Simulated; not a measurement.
**Charge state +1 of Ti_Al in AlN (F-43m)**

Aim: the structure, spin and electronic states of Ti_Al in AlN (F-43m) with charge +1. The model is a cell of 54 host atoms with 1 Al taken out and 1 Ti put in.

Program: an electronic-structure code. Level of theory: plane-wave PAW DFT, r2SCAN; relaxation and single points of a defect supercell at fixed charge in a uniform background. Results are calculated unless marked as measured.

### Step 1. The starting structure

The cell holds 54 atoms: 26 Al, 27 N and 1 Ti. Its edges and angles: a = 9.269 Å, b = 9.269 Å, c = 9.269 Å, α = 60.0°, β = 60.0°, γ = 60.0°. It derives from AlN (space group F-43m). Nearest the centre at fractional (0.333, 0.667, 0.667): Ti35 at 0.00 Å, N34 at 1.89 Å, N30 at 1.89 Å, N18 at 1.89 Å, N36 at 1.89 Å, Al23 at 3.09 Å, Al31 at 3.09 Å, Al5 at 3.09 Å. The cell carries charge +1.

Coordinates:

```xyz
54
Lattice="0.0000 6.5542 6.5542 6.5542 0.0000 6.5542 6.5542 6.5542 0.0000" Properties=species:S:1:pos:R:3 pbc="T T T"
Al    0.0000    0.0000    0.0000
N     1.0924    1.0924    1.0924
Al    2.1847    2.1847    0.0000
N     3.2771    3.2771    1.0924
Al    4.3695    4.3695    0.0000
N     5.4618    5.4618    1.0924
Al    2.1847    0.0000    2.1847
N     3.2771    1.0924    3.2771
Al    4.3695    2.1847    2.1847
N     5.4618    3.2771    3.2771
Al    6.5542    4.3695    2.1847
N     7.6466    5.4618    3.2771
Al    4.3695    0.0000    4.3695
N     5.4618    1.0924    5.4618
Al    6.5542    2.1847    4.3695
N     7.6466    3.2771    5.4618
Al    8.7389    4.3695    4.3695
N     9.8313    5.4618    5.4618
Al    0.0000    2.1847    2.1847
N     1.0924    3.2771    3.2771
Al    2.1847    4.3695    2.1847
N     3.2771    5.4618    3.2771
Al    4.3695    6.5542    2.1847
N     5.4618    7.6466    3.2771
Al    2.1847    2.1847    4.3695
N     3.2771    3.2771    5.4618
Al    4.3695    4.3695    4.3695
N     5.4618    5.4618    5.4618
Al    6.5542    6.5542    4.3695
N     7.6466    7.6466    5.4618
Al    4.3695    2.1847    6.5542
N     5.4618    3.2771    7.6466
Al    6.5542    4.3695    6.5542
N     7.6466    5.4618    7.6466
Ti    8.7389    6.5542    6.5542
N     9.8313    7.6466    7.6466
Al    0.0000    4.3695    4.3695
N     1.0924    5.4618    5.4618
Al    2.1847    6.5542    4.3695
N     3.2771    7.6466    5.4618
Al    4.3695    8.7389    4.3695
N     5.4618    9.8313    5.4618
Al    2.1847    4.3695    6.5542
N     3.2771    5.4618    7.6466
Al    4.3695    6.5542    6.5542
N     5.4618    7.6466    7.6466
Al    6.5542    8.7389    6.5542
N     7.6466    9.8313    7.6466
Al    4.3695    4.3695    8.7389
N     5.4618    5.4618    9.8313
Al    6.5542    6.5542    8.7389
N     7.6466    7.6466    9.8313
Al    8.7389    8.7389    8.7389
N     9.8313    9.8313    9.8313
```

Known beforehand: the electronic dielectric constant, 4.64, and the static one, 8.51, computed on the host (DFPT, PBEsol, on the r2SCAN cell), and a cell off the functional's own equilibrium shifts the ionic part.

The cell's shortest repeat is 9.3 Å.

### Step 2. Geometry, r2SCAN

Random displacements of about 0.05 Å break the site symmetry at the start, so that the relaxation can reach a distorted minimum if there is one. Forces are taken at one point at (¼, ¼, ¼). The cell holds 1 electron fewer than the neutral one, with a uniform background that keeps it neutral on the whole.

qp1.relax/input.yaml reads:

```yaml
crystal:
  lattice:
    - [0.0, 6.55418986, 6.55418986]
    - [6.55418986, 0.0, 6.55418986]
    - [6.55418986, 6.55418986, 0.0]
  atoms:
    - { symbol: Al, position: [0.0, 0.0, 0.0] }
    - { symbol: "N", position: [0.08333333, 0.08333333, 0.08333333] }
    - { symbol: Al, position: [0.0, 0.0, 0.33333333] }
    - { symbol: "N", position: [0.08333333, 0.08333333, 0.41666667] }
    - { symbol: Al, position: [0.0, 0.0, 0.66666667] }
    - { symbol: "N", position: [0.08333333, 0.08333333, 0.75] }
    - { symbol: Al, position: [0.0, 0.33333333, 0.0] }
    - { symbol: "N", position: [0.08333333, 0.41666667, 0.08333333] }
    - { symbol: Al, position: [0.0, 0.33333333, 0.33333333] }
    - { symbol: "N", position: [0.08333333, 0.41666667, 0.41666667] }
    - { symbol: Al, position: [0.0, 0.33333333, 0.66666667] }
    - { symbol: "N", position: [0.08333333, 0.41666667, 0.75] }
    - { symbol: Al, position: [0.0, 0.66666667, 0.0] }
    - { symbol: "N", position: [0.08333333, 0.75, 0.08333333] }
    - { symbol: Al, position: [0.0, 0.66666667, 0.33333333] }
    - { symbol: "N", position: [0.08333333, 0.75, 0.41666667] }
    - { symbol: Al, position: [0.0, 0.66666667, 0.66666667] }
    - { symbol: "N", position: [0.08333333, 0.75, 0.75] }
    - { symbol: Al, position: [0.33333333, 0.0, 0.0] }
    - { symbol: "N", position: [0.41666667, 0.08333333, 0.08333333] }
    - { symbol: Al, position: [0.33333333, 0.0, 0.33333333] }
    - { symbol: "N", position: [0.41666667, 0.08333333, 0.41666667] }
    - { symbol: Al, position: [0.33333333, 0.0, 0.66666667] }
    - { symbol: "N", position: [0.41666667, 0.08333333, 0.75] }
    - { symbol: Al, position: [0.33333333, 0.33333333, 0.0] }
    - { symbol: "N", position: [0.41666667, 0.41666667, 0.08333333] }
    - { symbol: Al, position: [0.33333333, 0.33333333, 0.33333333] }
    - { symbol: "N", position: [0.41666667, 0.41666667, 0.41666667] }
    - { symbol: Al, position: [0.33333333, 0.33333333, 0.66666667] }
    - { symbol: "N", position: [0.41666667, 0.41666667, 0.75] }
    - { symbol: Al, position: [0.33333333, 0.66666667, 0.0] }
    - { symbol: "N", position: [0.41666667, 0.75, 0.08333333] }
    - { symbol: Al, position: [0.33333333, 0.66666667, 0.33333333] }
    - { symbol: "N", position: [0.41666667, 0.75, 0.41666667] }
    - { symbol: Ti, position: [0.33333333, 0.66666667, 0.66666667] }
    - { symbol: "N", position: [0.41666667, 0.75, 0.75] }
    - { symbol: Al, position: [0.66666667, 0.0, 0.0] }
    - { symbol: "N", position: [0.75, 0.08333333, 0.08333333] }
    - { symbol: Al, position: [0.66666667, 0.0, 0.33333333] }
    - { symbol: "N", position: [0.75, 0.08333333, 0.41666667] }
    - { symbol: Al, position: [0.66666667, 0.0, 0.66666667] }
    - { symbol: "N", position: [0.75, 0.08333333, 0.75] }
    - { symbol: Al, position: [0.66666667, 0.33333333, 0.0] }
    - { symbol: "N", position: [0.75, 0.41666667, 0.08333333] }
    - { symbol: Al, position: [0.66666667, 0.33333333, 0.33333333] }
    - { symbol: "N", position: [0.75, 0.41666667, 0.41666667] }
    - { symbol: Al, position: [0.66666667, 0.33333333, 0.66666667] }
    - { symbol: "N", position: [0.75, 0.41666667, 0.75] }
    - { symbol: Al, position: [0.66666667, 0.66666667, 0.0] }
    - { symbol: "N", position: [0.75, 0.75, 0.08333333] }
    - { symbol: Al, position: [0.66666667, 0.66666667, 0.33333333] }
    - { symbol: "N", position: [0.75, 0.75, 0.41666667] }
    - { symbol: Al, position: [0.66666667, 0.66666667, 0.66666667] }
    - { symbol: "N", position: [0.75, 0.75, 0.75] }
  host:
    repeats: [3, 3, 3]
    atoms:
      - { symbol: Al, position: [0.0, 0.0, 0.0] }
      - { symbol: "N", position: [0.25, 0.25, 0.25] }
total_charge: 1
basis:
  ecutwfc: 500
  xc_grid: 2
hamiltonian:
  xc: r2scan
  pseudopotentials: { kind: paw, paw: { folder: soft_1 } }
kpoints:
  mp_grid: { grid: [1, 1, 1], shift: [0.25, 0.25, 0.25] }
scf:
  occupations: { method: fixed }
  max_iter: 60
output:
  forces: true
  charged_corrections:
    epsilon: 4.64
    static_epsilon: 8.51
    defect_position: [0.333333, 0.666667, 0.666667]
relax:
  f_tol: 0.02
  max_steps: 80
  random_displacement: { amplitude: 0.05, seed: 883 }
checkpoint:
  write: "../qp1.relax.run"
  compress: false
  write_wavefunctions: true
  write_every: 100000
```

The run is started by

```
$ dft run input.yaml --threads 4 --pin off --max-ram 7536MiB --backend cpu --events-out ev --progress --plain --runs-dir out
```

Numbers of over 12 decimals in the logs are rounded to 6 here.

Output:

```text
[... repeated set-up lines and file paths are left out, and long positions are rounded to six places ...]
Engine: dft, aarch64-unknown-linux-gnu
Pseudopotentials: kind: paw
Pseudopotential: Al, paw, valence charge 3, recommended cutoff 500 eV (meta_gga), soft_1/Al.paw
Pseudopotential: N, paw, valence charge 5, recommended cutoff 500 eV (meta_gga), soft_1/N.paw
Pseudopotential: Ti, paw, valence charge 12, recommended cutoff 500 eV (meta_gga), soft_1/Ti.paw
Functional definition: r2SCAN
  parameter k0 = 0.174
  parameter k1 = 0.065
  parameter a1 = 4.9479
  exchange = r2scan_x(k0 = k0, k1 = k1, a1 = a1)
  correlation = r2scan_c
Crystal: 54 atoms, lattice volume = 563.102 Å³
Basis set: ecut = 500 eV, 14331 PW (Γ), exchange–correlation on 144×144×144 points (8 copies of the dense FFT grid, shifted against one another)
Bands: 166, of which v1, the nominal top of the filled ones, is band 112 counted from 1 (111 counted from 0)
Symmetry: 1 space group operations
k-points: 1
Non-local potential: Al, projectors of the file, l = 0: 2, l = 1: 2, l = 2: 1
Non-local potential: N, projectors of the file, l = 0: 2, l = 1: 2, l = 2: 1
Non-local potential: Ti, projectors of the file, l = 0: 3, l = 1: 2, l = 2: 3, l = 3: 1
PAW form: soft (Blöchl's): semilocal exchange-correlation on the pseudo side does not see the compensation charge
PAW frozen core: Al, regenerated for the run's functional (the file was generated under x = pbe(κ = 0.804, μ = 0.219515), c = pbe(β = 0.066725))
PAW frozen core: N, regenerated for the run's functional (the file was generated under x = pbe(κ = 0.804, μ = 0.219515), c = pbe(β = 0.066725))
PAW frozen core: Ti, regenerated for the run's functional (the file was generated under x = pbe(κ = 0.804, μ = 0.219515), c = pbe(β = 0.066725))
PAW one-centre angular grid: Al, 302 points (default); XC on 160 Gauss nodes
PAW one-centre angular grid: N, 302 points (default); XC on 160 Gauss nodes
PAW one-centre angular grid: Ti, 590 points (default); XC on 160 Gauss nodes
Initial density: superposition of atomic densities (chi_scale 0.1, normalization cell, long waves kept (reshape's long-wave potential 0.18 eV rms))
Initial wavefunctions: pseudopotential atomic-orbital guess
Functional: x = r2scan, c = r2scan; τ floored in thin density (d = 2e-4 eV/Å³)
SCF iter   1: F=—  HF=-27068.430217 eV  |F-HF|=—  |Δ(HF+E_count)|=         —  Δρ=1.38e-1  dr2=1.35e2  dr2_τ=1.49e1  ethr=3.10e-3  ⟨swp⟩=4.0  Hψ=516  notcnv=0  defer=52
preconditioner: auto → Resta (q_TF=auto, 2.340 Å⁻¹)  ε∞=3.5  [insulator: Δε(μ)=2.716 eV  Ē_g=14.630 eV  n_scr=112 (ndim 8)  ℏωp=23.0 eV  f_vac=0.000  ε∞_Penn≈3.5]
SCF iter   2: F=—  HF=-27034.473284 eV  |F-HF|=—  |Δ(HF+E_count)|=    3.40e1  Δρ=4.83e-2  dr2=1.04e1  dr2_τ=2.76e0  ethr=3.10e-3  ⟨swp⟩=4.0  Hψ=401  notcnv=0  defer=52
SCF iter   3: F=—  HF=-27036.833152 eV  |F-HF|=—  |Δ(HF+E_count)|=    2.36e0  Δρ=2.44e-2  dr2=2.26e0  dr2_τ=1.36e-1  ethr=3.10e-3  ⟨swp⟩=3.0  Hψ=173  notcnv=0  defer=50
SCF iter   4: F=—  HF=-27037.348903 eV  |F-HF|=—  |Δ(HF+E_count)|=   5.16e-1  Δρ=1.36e-2  dr2=1.54e0  dr2_τ=9.00e-2  ethr=1.01e-3  ⟨swp⟩=3.0  Hψ=293  notcnv=0  defer=52
SCF iter   5: F=—  HF=-27037.122693 eV  |F-HF|=—  |Δ(HF+E_count)|=   2.26e-1  Δρ=2.67e-3  dr2=4.85e-2  dr2_τ=6.30e-3  ethr=6.87e-4  ⟨swp⟩=4.0  Hψ=238  notcnv=0  defer=52
SCF iter   6: F=—  HF=-27037.118877 eV  |F-HF|=—  |Δ(HF+E_count)|=   3.82e-3  Δρ=8.21e-4  dr2=3.03e-3  dr2_τ=2.53e-4  ethr=2.16e-5  ⟨swp⟩=3.0  Hψ=178  notcnv=0  defer=52
SCF iter   7: F=—  HF=-27037.119818 eV  |F-HF|=—  |Δ(HF+E_count)|=   9.41e-4  Δρ=2.32e-4  dr2=3.61e-4  dr2_τ=2.49e-5  ethr=1.35e-6  ⟨swp⟩=3.0  Hψ=202  notcnv=0  defer=52
SCF iter   8: F=—  HF=-27037.119829 eV  |F-HF|=—  |Δ(HF+E_count)|=   1.13e-5  Δρ=7.34e-5  dr2=3.31e-5  dr2_τ=4.57e-6  ethr=1.61e-7  ⟨swp⟩=2.0  Hψ=217  notcnv=0  defer=52
SCF iter   9: F=-27037.119824 eV  HF=-27037.119825 eV  |F-HF|=1.18e-6  |Δ(HF+E_count)|=   4.16e-6  Δρ=2.05e-5  dr2=2.43e-6  dr2_τ=2.32e-7  ethr=4.46e-9  ⟨swp⟩=4.0  Hψ=403  notcnv=0
SCF 1 converged in 9 iterations: F = -27037.119824 eV  dr2 = 2.43e-6
  greatest PAW one-centre occupation: 1.000 electrons in one spin orbital (limit 2), on the Ti atom at site 34 (counted from 0), in its partial waves of l = 0
relax step   1: F+E_penalty+E_count = -27037.11982387 eV  Δ(F+E_penalty+E_count) = +0.000e0 eV  max|allowed force component| = 1.932e0 eV/Å  Δτ_max = 0.0000 Å  (9 SCF iters, dr2 threshold 1.00e-5 eV, accepted)
[... the SCF cycles and remarks between the steps are left out from here to the last step ...]
relax step   2: F+E_penalty+E_count = -27038.30022146 eV  Δ(F+E_penalty+E_count) = -1.180e0 eV  max|allowed force component| = 8.405e-1 eV/Å  Δτ_max = 0.0660 Å  (6 SCF iters, dr2 threshold 1.00e-4 eV, accepted)
relax step   3: F+E_penalty+E_count = -27038.68346105 eV  Δ(F+E_penalty+E_count) = -3.832e-1 eV  max|allowed force component| = 7.986e-2 eV/Å  Δτ_max = 0.0381 Å  (6 SCF iters, dr2 threshold 4.42e-5 eV, accepted)
relax step   4: F+E_penalty+E_count = -27038.68068765 eV  Δ(F+E_penalty+E_count) = +2.773e-3 eV  max|allowed force component| = 1.231e-1 eV/Å  Δτ_max = 0.0224 Å  (7 SCF iters, rejected (line search))
SCF iter   1: F=—  HF=-27038.682111 eV  |F-HF|=—  |Δ(HF+E_count)|=         —  Δρ=8.27e-4  dr2=3.09e-3  dr2_τ=1.75e-2  ethr=1.12e-5  ⟨swp⟩=5.0  Hψ=333  notcnv=0  defer=52
SCF iter   2: F=—  HF=-27038.685713 eV  |F-HF|=—  |Δ(HF+E_count)|=   3.60e-3  Δρ=4.81e-4  dr2=9.09e-4  dr2_τ=6.93e-5  ethr=1.38e-6  ⟨swp⟩=2.0  Hψ=288  notcnv=0  defer=52
SCF iter   3: F=—  HF=-27038.685706 eV  |F-HF|=—  |Δ(HF+E_count)|=   6.76e-6  Δρ=2.79e-4  dr2=5.61e-4  dr2_τ=4.51e-5  ethr=4.06e-7  ⟨swp⟩=2.0  Hψ=231  notcnv=0  defer=52
SCF iter   4: F=—  HF=-27038.685646 eV  |F-HF|=—  |Δ(HF+E_count)|=   6.00e-5  Δρ=6.01e-5  dr2=1.84e-5  dr2_τ=3.25e-6  ethr=2.51e-7  ⟨swp⟩=2.0  Hψ=231  notcnv=0  defer=52
SCF iter   5: F=—  HF=-27038.685399 eV  |F-HF|=—  |Δ(HF+E_count)|=   2.48e-4  Δρ=2.28e-5  dr2=1.93e-6  dr2_τ=1.74e-7  ethr=8.21e-9  ⟨swp⟩=2.0  Hψ=209  notcnv=0  defer=49
SCF iter   6: F=—  HF=-27038.685400 eV  |F-HF|=—  |Δ(HF+E_count)|=   9.84e-7  Δρ=4.83e-6  dr2=1.37e-7  dr2_τ=1.73e-8  ethr=8.63e-10  ⟨swp⟩=2.0  Hψ=213  notcnv=0  defer=49
SCF iter   7: F=-27038.685400 eV  HF=-27038.685400 eV  |F-HF|=1.36e-9  |Δ(HF+E_count)|=   1.86e-8  Δρ=1.71e-6  dr2=1.17e-8  dr2_τ=1.63e-9  ethr=4.46e-11  ⟨swp⟩=3.0  Hψ=394  notcnv=0
SCF 5 converged in 7 iterations: F = -27038.685400 eV  dr2 = 1.17e-8
relax step   5: F+E_penalty+E_count = -27038.68539963 eV  Δ(F+E_penalty+E_count) = -1.939e-3 eV  max|allowed force component| = 1.266e-2 eV/Å  Δτ_max = 0.0085 Å  (7 SCF iters, accepted)
NSCF: frozen V_eff on 1 k-points
the band table was solved once a step of the walk had ended and its energy, with any forces and stress, was formed, with the checks that follow a solve (959 applications of the Hamiltonian). They found nothing against the state; [...]
iter 1 solved again at ethr=5.21e-12 eV; its pass at ethr=3.10e-3 eV (dr2=1.17e-8 eV) is discarded
SCF iter   1: F=—  HF=-27038.685400 eV  |F-HF|=—  |Δ(HF+E_count)|=         —  Δρ=1.71e-6  dr2=1.17e-8  dr2_τ=1.63e-9  ethr=5.21e-12  ⟨swp⟩=1.0  Hψ=461  notcnv=0
SCF iter   2: F=-27038.685400 eV  HF=-27038.685400 eV  |F-HF|=1.51e-9  |Δ(HF+E_count)|=   1.56e-9  Δρ=8.13e-7  dr2=2.01e-9  dr2_τ=3.33e-10  ethr=5.20e-12  ⟨swp⟩=3.0  Hψ=352  notcnv=0
SCF 6 converged in 2 iterations: F = -27038.685400 eV  dr2 = 2.01e-9
NSCF: frozen V_eff on 1 k-points
the band table was solved once a step of the walk had ended and its energy, with any forces and stress, was formed, with the checks that follow a solve (635 applications of the Hamiltonian). They found nothing against the state; [...]
SCF converged after 2 iterations
Free energy (F): -27038.685400 eV
Harris-Foulkes:  -27038.685400 eV  (|F-HF|=1.51e-9)
Internal energy: -27038.685400 eV  (E = F + TS)
E sigma→0 (E₀):  -27038.685400 eV
Fermi energy:    6.886180 eV
--- Per-component energies (eV) ---
  E_band       = 102.867514
  E_kinetic    = 4509.370861
  E_local      = -7189.427825  (includes V_loc(G=0)·N_el)
  E_nonlocal   = 1223.168046
  E_hartree    = 2759.736689
  E_xc         = -2667.371098
  E_vxc        = -3298.389564  (∫ρ·V_xc dr)
  E_paw        = -16909.201480  (= ΣΔE_a)
  E_vpaw       = -839.293729  (= ΣTr[D̂ρ^β])
  E_aug_tail   = -0.000264  (compensation charges beyond the density's cutoff)
  E_vtau       = 177.966398  (kinetic-family band-sum trace: ∫τ·v_τ [+ j·A + Jᵃ·Aᵃ] dr)
  E_ewald      = -8762.345813
  E_core_change = -2.614517  (= ΣΔE_core)
  E_smearing   = -0.000000  (= −TS)
  E_closure    = 0.000000  (closes the sum)
  E_deformation_potential = 17.447953  (in the stress; not in F)
  Σ components = -27038.685400   (vs F -27038.685400, Δ=0.00e0)
--- Forces (eV/Å), atoms counted from 1 ---
  atom   1  Al    -0.00260189     0.00091297     0.00123799
  atom   2  N     -0.00145476     0.00117396     0.00056587
  [... 2 atoms left out ...]
  atom   5  Al     0.00264774     0.00185305     0.00261808
  [... 7 atoms left out ...]
  atom  13  Al     0.00605021     0.00598532    -0.00150825
  [... 4 atoms left out ...]
  atom  18  N     -0.00193948    -0.00169682     0.00259043
  [... 4 atoms left out ...]
  atom  23  Al     0.00057672    -0.00270010    -0.00066477
  [... 6 atoms left out ...]
  atom  30  N      0.00733896    -0.00846549     0.00356966
  atom  31  Al     0.00184353    -0.00135834    -0.00135138
  [... 2 atoms left out ...]
  atom  34  N      0.00293112     0.00265283    -0.00447785
  atom  35  Ti    -0.01257776    -0.00458338    -0.01063727
  atom  36  N      0.00633972     0.00881098     0.00869458
  [... 16 atoms left out ...]
  atom  53  Al     0.00247490    -0.00464861     0.00050600
  [... 1 atom left out ...]
  max |Σ_I F_I| component: 1.45e-2 eV/Å
--- Charged-cell corrections in eV (Makov–Payne, q = +1.000 e, ε = 8.510) ---
  F (periodic)     = -27038.685400  (uncorrected; the corrections below are reported, never added to it)
  E_corr1          = +0.295917  (monopole, q²α_M/2εL)
  F Makov-Payne    = -27038.389483  (F + E_corr1; no measured alignment; for a localised charge, not one spread in a band: unchecked)
  no potential alignment in this run, which stands beside a crystal: run the host's input off dft write-host-input, and read the two finished runs by dft place-levels (neither reads a slab, a wire or a sheet, whose cell leaves a vacuum)
--- Band table (eV) ---
  k-point 0: bands = ["-50.9548", "-26.2740", "-26.2513", "-26.2511", [... 158 left out ...] "18.0549", "18.1444", "18.1446", "18.2337"]
--- Relaxed structure (5 steps of the walk, 4 accepted, 0 SCFs on fresh bases) ---
  F+E_penalty+E_count = -27038.68539963 eV   max|allowed force component| = 1.266e-2 eV/Å
  atoms:
    - { symbol: Al, position: [-0.000894, 0.000988, -0.000132] }
    - { symbol: N, position: [0.083236, 0.084031, 0.082914] }
    [... 2 atoms left out ...]
    - { symbol: Al, position: [-0.002341, 0.005145, 0.664813] }
    [... 7 atoms left out ...]
    - { symbol: Al, position: [-0.002331, 0.665954, 0.003966] }
    [... 4 atoms left out ...]
    - { symbol: N, position: [0.079725, 0.752030, 0.750898] }
    [... 4 atoms left out ...]
    - { symbol: Al, position: [0.331753, 0.004481, 0.664799] }
    [... 6 atoms left out ...]
    - { symbol: N, position: [0.417873, 0.413864, 0.750872] }
    - { symbol: Al, position: [0.331758, 0.665928, 0.003332] }
    [... 2 atoms left out ...]
    - { symbol: N, position: [0.417830, 0.752057, 0.412739] }
    - { symbol: Ti, position: [0.332481, 0.666700, 0.665521] }
    - { symbol: N, position: [0.417037, 0.751256, 0.750108] }
    [... 16 atoms left out ...]
    - { symbol: Al, position: [0.670300, 0.665905, 0.664832] }
    [... 1 atom left out ...]
```

It took 53 s on 4 threads of Arm Neoverse V1, shared host; peak memory 1.2 GiB.

Step by step:

| step | energy less that of the first step (eV) | largest force component (eV/Å) |
| --- | --- | --- |
| 1 | 0.0000 | 1.9320 |
| 2 | -1.1804 | 0.8405 |
| 3 | -1.5636 | 0.0799 |
| 4 | -1.5609 | 0.1231 |
| 5 | -1.5656 | 0.0127 |

Relaxation step 4 was tried and not accepted.

The atoms that moved most (Å, from the sites as typed, ahead of the random displacement, the mean shift of all atoms taken out):

| atom | dx | dy | dz | length |
| --- | --- | --- | --- | --- |
| Al29 | -0.025 | -0.016 | -0.024 | 0.038 |
| Al33 | -0.024 | -0.024 | -0.016 | 0.038 |
| Al17 | -0.016 | -0.025 | -0.024 | 0.038 |
| Al21 | 0.016 | -0.022 | 0.021 | 0.035 |
| Al5 | 0.021 | -0.022 | 0.016 | 0.035 |
| Al13 | 0.021 | 0.016 | -0.022 | 0.035 |
| Al51 | -0.022 | 0.016 | 0.021 | 0.035 |
| Al47 | -0.022 | 0.021 | 0.016 | 0.035 |

The largest force component ends at 0.0127 eV/Å, within the tolerance of 0.02 eV/Å. The energy fell by 1.57 eV, counted from the randomly displaced start.

Neighbours of Ti35 at the end:

| atom | distance (Å) |
| --- | --- |
| N18 | 1.913 |
| N34 | 1.913 |
| N30 | 1.914 |
| N36 | 1.920 |
| Al33 | 3.114 |
| Al17 | 3.114 |
| Al29 | 3.114 |
| Al51 | 3.120 |
| Al13 | 3.120 |
| Al5 | 3.120 |
| Al47 | 3.120 |
| Al25 | 3.120 |
| Al21 | 3.120 |
| Al23 | 3.124 |
| Al31 | 3.124 |
| Al53 | 3.124 |

(Part 1 of 2 ends here.)

[Logs are printed without paths, hosts, clocks, repeated set-up lines and the standing remarks that a program may print on its own settings, such as how far it seeks lower states.]

[Hosts, paths, dates, database ids (printed as entryN), source tags and the programs' standing remarks are cut or masked in the printed files.]

[A defect's name tells the site on which it was built; relaxed atoms can leave that site.]

[For some hosts the program warned that the k-mesh of the response run may be too coarse for force constants and the static dielectric constant; such warnings are not shown here.]
